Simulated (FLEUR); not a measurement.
## GdPd3: parallel and opposed starts

Wanted: the moments of GdPd3 and the energy of each order that was tried.

Main program and level: FLEUR MaX-R8.1; PBE with U = 6 eV on Gd f; all-electron FLAPW, Dirac cores, scalar-relativistic bands.

This is a report of a sequence of runs, with most program output left out.

The database entry behind the starting cell differs from later determinations by our own check (about 0.3 % short), so it need not match the best structure at ambient conditions.

## 1. Starting point

Symmetry: Pm-3m, No. 221, cubic system. The conventional cell has a = 4.080 Å, b = 4.080 Å, c = 4.080 Å, α = 90.00°, β = 90.00°, γ = 90.00°. Nearest to Gd lie 12 Pd at 2.88 Å. Pd has 4 Gd at 2.88 Å and 8 Pd at 2.88 Å nearest. Farther neighbours are not listed.

As a file:

```cif
data_structure
_symmetry_space_group_name_H-M 'Pm-3m'
_symmetry_Int_Tables_number 221
_cell_length_a 4.0800
_cell_length_b 4.0800
_cell_length_c 4.0800
_cell_angle_alpha 90.000
_cell_angle_beta 90.000
_cell_angle_gamma 90.000
_cell_volume 67.92
loop_
_atom_site_label
_atom_site_type_symbol
_atom_site_symmetry_multiplicity
_atom_site_Wyckoff_symbol
_atom_site_fract_x
_atom_site_fract_y
_atom_site_fract_z
_atom_site_occupancy
Gd1 Gd 1 a 0.00000 0.00000 0.00000 1
Pd1 Pd 3 c 0.00000 0.50000 0.50000 1
```

## 2. Start 1: ferro +

The parallel start is the test of whether parallel moments hold. A Hubbard U acts on the open shell, since semilocal functionals spread its electrons too much.

The file n_mmp_mat seeds the f occupations with whole cubic orbitals by Hund's first rule, so that the U acts from the first pass. inpgen writes inp.xml from crystal.txt; cutoffs, mixing, functional, smearing and local orbitals are then set in the file. The k list default-1 (kpts.xml, not shown) is a Γ-centred 8×8×8 mesh; where the ranks do not divide the number of points, some are split in two of half the weight.

inp.xml reads:

```
<?xml version="1.0" encoding="UTF-8" standalone="no"?>
<fleurInput fleurInputVersion="0.39">
   <comment>
      GdPd3
   </comment>
   <calculationSetup>
      <cutoffs Kmax="3.6" Gmax="10.8" GmaxXC="10.8" numbands="0"/>
      <scfLoop itmax="120" minDistance="0.0001" maxIterBroyd="15" imix="Anderson" alpha="0.05" precondParam="0.0" spinf="2.0" sdNocoIR="T"/>
      <coreElectrons ctail="T" frcor="F" kcrel="0" coretail_lmax="0"/>
      <xcFunctional name="pbe" relativisticCorrections="F"/>
      <magnetism jspins="2"/>
      <soc l_soc="F" theta="0.0" phi="0.0" spav="F"/>
      <expertModes spex="0" secvar="F"/>
      <geometryOptimization l_f="F" forcealpha="1.0" forcemix="BFGS" epsdisp="0.00001" epsforce="0.00001"/>
      <ldaU l_linMix="F" mixParam="0.05" spinf="1.0"/>
   </calculationSetup>
   <cell>
      <bzIntegration valenceElectrons="66.0" mode="hist" fermiSmearingEnergy="0.00183747">
         <kPointListSelection listName="default-1"/>
         <xi:include xmlns:xi="http://www.w3.org/2001/XInclude" href="kpts.xml"> </xi:include>
      </bzIntegration>
      <xi:include xmlns:xi="http://www.w3.org/2001/XInclude" href="sym.xml"> </xi:include>
      <bulkLattice scale="1.0">
         <bravaisMatrix>
            <row-1>    7.7100825883679995     0.0000000000000000     0.0000000000000000</row-1>
            <row-2>    0.0000000000000000     7.7100825883679995     0.0000000000000000</row-2>
            <row-3>    0.0000000000000000     0.0000000000000000     7.7100825883679995</row-3>
         </bravaisMatrix>
      </bulkLattice>
   </cell>
   <atomSpecies>
      <species name="Gadolinium7.000" element="Gd" atomicNumber="64">
         <mtSphere radius="2.66" gridPoints="879" logIncrement="0.015"/>
         <atomicCutoffs lmax="10" lnonsphr="8"/>
         <electronConfig flipSpins="F">
            <coreConfig>(1s1/2) (2s1/2) (2p1/2) (2p3/2) (3s1/2) (3p1/2) (3p3/2) (4s1/2) (3d3/2) (3d5/2) (4p1/2) (4p3/2) (4d3/2) (4d5/2)</coreConfig>
            <valenceConfig>(5s1/2) (5p1/2) (5p3/2) (6s1/2) (4f5/2) (4f7/2) (5d3/2) (5d5/2)</valenceConfig>
            <stateOccupation state="(4f5/2)" spinUp="2.5" spinDown="0.5"/>
            <stateOccupation state="(4f7/2)" spinUp="4.0" spinDown="0.0"/>
            <stateOccupation state="(5d3/2)" spinUp="0.4" spinDown="0.0"/>
            <stateOccupation state="(5d5/2)" spinUp="0.6" spinDown="0.0"/>
         </electronConfig>
         <energyParameters s="6" p="6" d="5" f="4"/>
         <ldaU l="3" U="6.0" J="0.0" l_amf="F"/>
         <lo type="SCLO" l="0" n="5" eDeriv="0"/>
         <lo type="SCLO" l="1" n="5" eDeriv="0"/>
      </species>
      <species name="Palladium (Pd)" element="Pd" atomicNumber="46">
         <mtSphere radius="2.66" gridPoints="879" logIncrement="0.015"/>
         <atomicCutoffs lmax="10" lnonsphr="8"/>
         <electronConfig flipSpins="F">
            <coreConfig>(1s1/2) (2s1/2) (2p1/2) (2p3/2) (3s1/2) (3p1/2) (3p3/2) (4s1/2) (3d3/2) (3d5/2)</coreConfig>
            <valenceConfig>(4p1/2) (4p3/2) (5s1/2) (4d3/2) (4d5/2)</valenceConfig>
            <stateOccupation state="(5s1/2)" spinUp="0.500000" spinDown="0.500000"/>
            <stateOccupation state="(4d3/2)" spinUp="1.800000" spinDown="1.800000"/>
            <stateOccupation state="(4d5/2)" spinUp="2.700000" spinDown="2.700000"/>
         </electronConfig>
         <energyParameters s="5" p="5" d="4" f="4"/>
         <lo type="SCLO" l="1" n="4" eDeriv="0"/>
      </species>
   </atomSpecies>
   <atomGroups>
      <atomGroup species="Gadolinium7.000">
         <relPos label="                   1">.0000000000 .0000000000 .0000000000</relPos>
         <force calculate="T" relaxXYZ="TTT"/>
      </atomGroup>
      <atomGroup species="Palladium (Pd)">
         <relPos label="                   2">.0000000000 1.000/2.000 1.000/2.000</relPos>
         <relPos label="                   3">1.000/2.000 .0000000000 1.000/2.000</relPos>
         <relPos label="                   4">1.000/2.000 1.000/2.000 .0000000000</relPos>
         <force calculate="T" relaxXYZ="TTT"/>
      </atomGroup>
   </atomGroups>
   <output dos="F" band="F" slice="F">
      <bandDOS minEnergy="-.5*Htr" maxEnergy="0.5*Htr" sigma="0.015" storeEVData="T"/>
      <plotting iplot="0" polar="F">
         <plot TwoD="T" vec1="  1.0  0.0  0.0" vec2="  0.0  1.0  0.0" vec3="  0.0  0.0  1.0" zero="  0.0  0.0  0.0" file="plot"/>
      </plotting>
      <moessbauerParams electricFieldGradient="F" isomerShift="F" coreHyperfine="F" valenceHyperfine="F"/>
   </output>
</fleurInput>
```

crystal.txt reads:

```
GdPd3
&input film=F cartesian=F /
4.08000000000  0.00000000000  0.00000000000
0.00000000000  4.08000000000  0.00000000000
0.00000000000  0.00000000000  4.08000000000
1.8897261246
1.0 1.0 1.0

4
64 0.00000000000  0.00000000000  0.00000000000 : 7.000
46 0.00000000000  0.50000000000  0.50000000000
46 0.50000000000  0.00000000000  0.50000000000
46 0.50000000000  0.50000000000  0.00000000000

&kpt div1=8 div2=8 div3=8 gamma=T /
```

Started as:

```
OMP_NUM_THREADS=1 inpgen -f crystal.txt > inpgen.log  # inp.xml is then edited as shown
OMP_NUM_THREADS=1 mpirun -n 4 fleur_MPI > fleur.log
```

It took 38 s on 4 MPI ranks of Intel Xeon Platinum 8488C (Sapphire Rapids), shared host; peak memory 0.3 GiB; 2.5 min of CPU time.

Spin moment in the muffin-tin sphere by atom:

```tsv
atom	spin moment in the muffin-tin sphere (μB)
Gd1	7.05
Pd2	-0.03
Pd3	-0.03
Pd4	-0.03
```

This step gave:

```yaml
free_energy: -718974.2110 eV
program_s_band_gap_on_this_mesh_in_a_metal_only_a_level_spacing: 1.89e-4 eV
magnetization: 7.032 μB
final_state: ferromagnetic
```

After 19 cycles the largest moment stands at 7.05 μB.

## 3. Start 2: antiferro q=(0,1/2,1/2) +-

An opposed order shows whether neighbours prefer unlike signs.

The cell is doubled to 8 atoms to hold this order. The mesh is halved along the doubled vector, so that both cells sample the same points. The k list default-1 (kpts.xml, not shown) is a Γ-centred 8×4×8 mesh.

Changes to inp.xml since step 2:

```diff
@@ -17,3 +17,3 @@
    <cell>
-      <bzIntegration valenceElectrons="66.0" mode="hist" fermiSmearingEnergy="0.00183747">
+      <bzIntegration valenceElectrons="132.0" mode="hist" fermiSmearingEnergy="0.00183747">
          <kPointListSelection listName="default-1"/>
@@ -25,4 +25,4 @@
             <row-1>    7.7100825883679995     0.0000000000000000     0.0000000000000000</row-1>
-            <row-2>    0.0000000000000000     7.7100825883679995     0.0000000000000000</row-2>
-            <row-3>    0.0000000000000000     0.0000000000000000     7.7100825883679995</row-3>
+            <row-2>    0.0000000000000000    15.4201651767359991     0.0000000000000000</row-2>
+            <row-3>    0.0000000000000000     7.7100825883679995     7.7100825883679995</row-3>
          </bravaisMatrix>
@@ -41,2 +41,18 @@
             <stateOccupation state="(5d5/2)" spinUp="0.6" spinDown="0.0"/>
+         </electronConfig>
+         <energyParameters s="6" p="6" d="5" f="4"/>
+         <ldaU l="3" U="6.0" J="0.0" l_amf="F"/>
+         <lo type="SCLO" l="0" n="5" eDeriv="0"/>
+         <lo type="SCLO" l="1" n="5" eDeriv="0"/>
+      </species>
+      <species name="Gadolinium-7.000" element="Gd" atomicNumber="64">
+         <mtSphere radius="2.66" gridPoints="879" logIncrement="0.015"/>
+         <atomicCutoffs lmax="10" lnonsphr="8"/>
+         <electronConfig flipSpins="F">
+            <coreConfig>(1s1/2) (2s1/2) (2p1/2) (2p3/2) (3s1/2) (3p1/2) (3p3/2) (4s1/2) (3d3/2) (3d5/2) (4p1/2) (4p3/2) (4d3/2) (4d5/2)</coreConfig>
+            <valenceConfig>(5s1/2) (5p1/2) (5p3/2) (6s1/2) (4f5/2) (4f7/2) (5d3/2) (5d5/2)</valenceConfig>
+            <stateOccupation state="(4f5/2)" spinUp="0.5" spinDown="2.5"/>
+            <stateOccupation state="(4f7/2)" spinUp="0.0" spinDown="4.0"/>
+            <stateOccupation state="(5d3/2)" spinUp="0.0" spinDown="0.4"/>
+            <stateOccupation state="(5d5/2)" spinUp="0.0" spinDown="0.6"/>
          </electronConfig>
@@ -66,6 +82,19 @@
       </atomGroup>
+      <atomGroup species="Gadolinium-7.000">
+         <relPos label="                   2">.0000000000 1.000/2.000 .0000000000</relPos>
+         <force calculate="T" relaxXYZ="TTT"/>
+      </atomGroup>
       <atomGroup species="Palladium (Pd)">
-         <relPos label="                   2">.0000000000 1.000/2.000 1.000/2.000</relPos>
-         <relPos label="                   3">1.000/2.000 .0000000000 1.000/2.000</relPos>
-         <relPos label="                   4">1.000/2.000 1.000/2.000 .0000000000</relPos>
+         <relPos label="                   3">.0000000000 .0000000000 1.000/2.000</relPos>
+         <relPos label="                   4">.0000000000 1.000/2.000 1.000/2.000</relPos>
+         <force calculate="T" relaxXYZ="TTT"/>
+      </atomGroup>
+      <atomGroup species="Palladium (Pd)">
+         <relPos label="                   5">1.000/2.000 -1.000/4.000 1.000/2.000</relPos>
+         <relPos label="                   6">1.000/2.000 1.000/4.000 1.000/2.000</relPos>
+         <force calculate="T" relaxXYZ="TTT"/>
+      </atomGroup>
+      <atomGroup species="Palladium (Pd)">
+         <relPos label="                   7">1.000/2.000 1.000/4.000 .0000000000</relPos>
+         <relPos label="                   8">1.000/2.000 -1.000/4.000 .0000000000</relPos>
          <force calculate="T" relaxXYZ="TTT"/>
```

crystal.txt reads:

```
GdPd3
&input film=F cartesian=F /
4.08000000000  0.00000000000  0.00000000000
0.00000000000  8.16000000000  0.00000000000
0.00000000000  4.08000000000  4.08000000000
1.8897261246
1.0 1.0 1.0

8
64 0.00000000000  0.00000000000  0.00000000000 : 7.000
64 0.00000000000  0.50000000000  0.00000000000 : -7.000
46 0.00000000000  0.00000000000  0.50000000000
46 0.00000000000  0.50000000000  0.50000000000
46 0.50000000000  0.75000000000  0.50000000000
46 0.50000000000  0.25000000000  0.50000000000
46 0.50000000000  0.25000000000  0.00000000000
46 0.50000000000  0.75000000000  0.00000000000

&kpt div1=8 div2=4 div3=8 gamma=T /
```

It took 4.6 min on 4 MPI ranks; peak memory 0.66 GiB.

Spin moment in the muffin-tin sphere by atom:

```tsv
atom	spin moment in the muffin-tin sphere (μB)
Gd1	7.06
Gd2	-7.06
Pd3	0.00
Pd4	0.00
Pd5	0.00
Pd6	0.00
Pd7	0.00
Pd8	0.00
```

Read from the output:

```
free energy                                                       : -1437948.4304 eV
program's band gap on this mesh (in a metal only a level spacing) : 3.30e-4 eV
magnetization                                                     : 0 μB
final state                                                       : antiferromagnetic
```

It lies 4.20 meV a seeded atom under the first start, and its largest moment is 7.06 μB against 7.05 μB.

## 4. Run 3 (antiferro q=(0,0,1/2) +-)

Reversing part of the moments tests the sign of the couplings between them.

The cell is doubled to 8 atoms to hold this order. The mesh is halved along the doubled vector, so that both cells sample the same points. The k list default-1 (kpts.xml, not shown) is a Γ-centred 8×8×4 mesh.

Changes to inp.xml since step 3:

```diff
@@ -25,4 +25,4 @@
             <row-1>    7.7100825883679995     0.0000000000000000     0.0000000000000000</row-1>
-            <row-2>    0.0000000000000000    15.4201651767359991     0.0000000000000000</row-2>
-            <row-3>    0.0000000000000000     7.7100825883679995     7.7100825883679995</row-3>
+            <row-2>    0.0000000000000000     7.7100825883679995     0.0000000000000000</row-2>
+            <row-3>    0.0000000000000000     0.0000000000000000    15.4201651767359991</row-3>
          </bravaisMatrix>
@@ -83,3 +83,3 @@
       <atomGroup species="Gadolinium-7.000">
-         <relPos label="                   2">.0000000000 1.000/2.000 .0000000000</relPos>
+         <relPos label="                   2">.0000000000 .0000000000 1.000/2.000</relPos>
          <force calculate="T" relaxXYZ="TTT"/>
@@ -87,4 +87,6 @@
       <atomGroup species="Palladium (Pd)">
-         <relPos label="                   3">.0000000000 .0000000000 1.000/2.000</relPos>
-         <relPos label="                   4">.0000000000 1.000/2.000 1.000/2.000</relPos>
+         <relPos label="                   3">.0000000000 1.000/2.000 1.000/4.000</relPos>
+         <relPos label="                   4">.0000000000 1.000/2.000 -1.000/4.000</relPos>
+         <relPos label="                   5">1.000/2.000 .0000000000 1.000/4.000</relPos>
+         <relPos label="                   6">1.000/2.000 .0000000000 -1.000/4.000</relPos>
          <force calculate="T" relaxXYZ="TTT"/>
@@ -92,4 +94,3 @@
       <atomGroup species="Palladium (Pd)">
-         <relPos label="                   5">1.000/2.000 -1.000/4.000 1.000/2.000</relPos>
-         <relPos label="                   6">1.000/2.000 1.000/4.000 1.000/2.000</relPos>
+         <relPos label="                   7">1.000/2.000 1.000/2.000 .0000000000</relPos>
          <force calculate="T" relaxXYZ="TTT"/>
@@ -97,4 +98,3 @@
       <atomGroup species="Palladium (Pd)">
-         <relPos label="                   7">1.000/2.000 1.000/4.000 .0000000000</relPos>
-         <relPos label="                   8">1.000/2.000 -1.000/4.000 .0000000000</relPos>
+         <relPos label="                   8">1.000/2.000 1.000/2.000 1.000/2.000</relPos>
          <force calculate="T" relaxXYZ="TTT"/>
```

crystal.txt reads:

```
GdPd3
&input film=F cartesian=F /
4.08000000000  0.00000000000  0.00000000000
0.00000000000  4.08000000000  0.00000000000
0.00000000000  0.00000000000  8.16000000000
1.8897261246
1.0 1.0 1.0

8
64 0.00000000000  0.00000000000  0.00000000000 : 7.000
64 0.00000000000  0.00000000000  0.50000000000 : -7.000
46 0.00000000000  0.50000000000  0.25000000000
46 0.00000000000  0.50000000000  0.75000000000
46 0.50000000000  0.00000000000  0.25000000000
46 0.50000000000  0.00000000000  0.75000000000
46 0.50000000000  0.50000000000  0.00000000000
46 0.50000000000  0.50000000000  0.50000000000

&kpt div1=8 div2=8 div3=4 gamma=T /
```

Elapsed: 3.1 min, on 4 MPI ranks; peak memory 0.59 GiB.

Spin moment in the muffin-tin sphere by atom:

```tsv
atom	spin moment in the muffin-tin sphere (μB)
Gd1	7.06
Gd2	-7.06
Pd3	0.00
Pd4	0.00
Pd5	0.00
Pd6	0.00
Pd7	-0.01
Pd8	0.01
```

Numbers from this step:

| Property | Result |
| --- | --- |
| free energy | -1437948.4286 eV |
| program's band gap on this mesh (in a metal only a level spacing) | 3.50e-4 eV |
| magnetization | 0 μB |
| final state | antiferromagnetic |

It lies 3.30 meV a seeded atom under the first start, and its largest moment is 7.06 μB against 7.05 μB.

## 5. Start 4: antiferro q=(1/2,1/2,1/2) +-

Another pattern of signs weighs the neighbour shells otherwise.

The cell is doubled to 8 atoms to hold this order. The mesh is halved along the doubled vector, so that both cells sample the same points. The k list default-1 (kpts.xml, not shown) is a Γ-centred 4×8×8 mesh.

Changes to inp.xml since step 4:

```diff
@@ -24,5 +24,5 @@
          <bravaisMatrix>
-            <row-1>    7.7100825883679995     0.0000000000000000     0.0000000000000000</row-1>
-            <row-2>    0.0000000000000000     7.7100825883679995     0.0000000000000000</row-2>
-            <row-3>    0.0000000000000000     0.0000000000000000    15.4201651767359991</row-3>
+            <row-1>   15.4201651767359991     0.0000000000000000     0.0000000000000000</row-1>
+            <row-2>    7.7100825883679995     7.7100825883679995     0.0000000000000000</row-2>
+            <row-3>    7.7100825883679995     0.0000000000000000     7.7100825883679995</row-3>
          </bravaisMatrix>
@@ -83,3 +83,3 @@
       <atomGroup species="Gadolinium-7.000">
-         <relPos label="                   2">.0000000000 .0000000000 1.000/2.000</relPos>
+         <relPos label="                   2">1.000/2.000 .0000000000 .0000000000</relPos>
          <force calculate="T" relaxXYZ="TTT"/>
@@ -87,6 +87,4 @@
       <atomGroup species="Palladium (Pd)">
-         <relPos label="                   3">.0000000000 1.000/2.000 1.000/4.000</relPos>
-         <relPos label="                   4">.0000000000 1.000/2.000 -1.000/4.000</relPos>
-         <relPos label="                   5">1.000/2.000 .0000000000 1.000/4.000</relPos>
-         <relPos label="                   6">1.000/2.000 .0000000000 -1.000/4.000</relPos>
+         <relPos label="                   3">1.000/2.000 1.000/2.000 1.000/2.000</relPos>
+         <relPos label="                   4">.0000000000 1.000/2.000 1.000/2.000</relPos>
          <force calculate="T" relaxXYZ="TTT"/>
@@ -94,7 +92,6 @@
       <atomGroup species="Palladium (Pd)">
-         <relPos label="                   7">1.000/2.000 1.000/2.000 .0000000000</relPos>
-         <force calculate="T" relaxXYZ="TTT"/>
-      </atomGroup>
-      <atomGroup species="Palladium (Pd)">
-         <relPos label="                   8">1.000/2.000 1.000/2.000 1.000/2.000</relPos>
+         <relPos label="                   5">.0000000000 .0000000000 1.000/2.000</relPos>
+         <relPos label="                   6">1.000/2.000 .0000000000 1.000/2.000</relPos>
+         <relPos label="                   7">.0000000000 1.000/2.000 .0000000000</relPos>
+         <relPos label="                   8">1.000/2.000 1.000/2.000 .0000000000</relPos>
          <force calculate="T" relaxXYZ="TTT"/>
```

crystal.txt reads:

```
GdPd3
&input film=F cartesian=F /
8.16000000000  0.00000000000  0.00000000000
4.08000000000  4.08000000000  0.00000000000
4.08000000000  0.00000000000  4.08000000000
1.8897261246
1.0 1.0 1.0

8
64 0.00000000000  0.00000000000  0.00000000000 : 7.000
64 0.50000000000  0.00000000000  0.00000000000 : -7.000
46 0.50000000000  0.50000000000  0.50000000000
46 0.00000000000  0.50000000000  0.50000000000
46 0.00000000000  0.00000000000  0.50000000000
46 0.50000000000  0.00000000000  0.50000000000
46 0.00000000000  0.50000000000  0.00000000000
46 0.50000000000  0.50000000000  0.00000000000

&kpt div1=4 div2=8 div3=8 gamma=T /
```

Wall time 3.1 min (4 MPI ranks); peak memory 0.54 GiB.

Read from the output:

- free energy: -1437948.4270 eV
- program's band gap on this mesh (in a metal only a level spacing): 0 eV
- magnetization: 0 μB
- final state: antiferromagnetic
- largest moment: 7.054 μB

It lies 2.50 meV a seeded atom under the first start, and its largest moment is 7.05 μB against 7.05 μB.

[end of part 1 of 2]

[Logs and program files are shortened in this print: banners, set-up blocks, solver, clock and traceback lines can be left out without a mark of their own.]

[Logs are printed without paths, hosts, clocks, repeated set-up lines and the standing remarks that a program may print on its own settings, such as how far it seeks lower states.]

[Hosts, paths, dates, database ids (printed as entryN), source tags and the programs' standing remarks are cut or masked in the printed files.]

[Where a cell is said to come from a database of computed structures, the database is the Materials Project.]
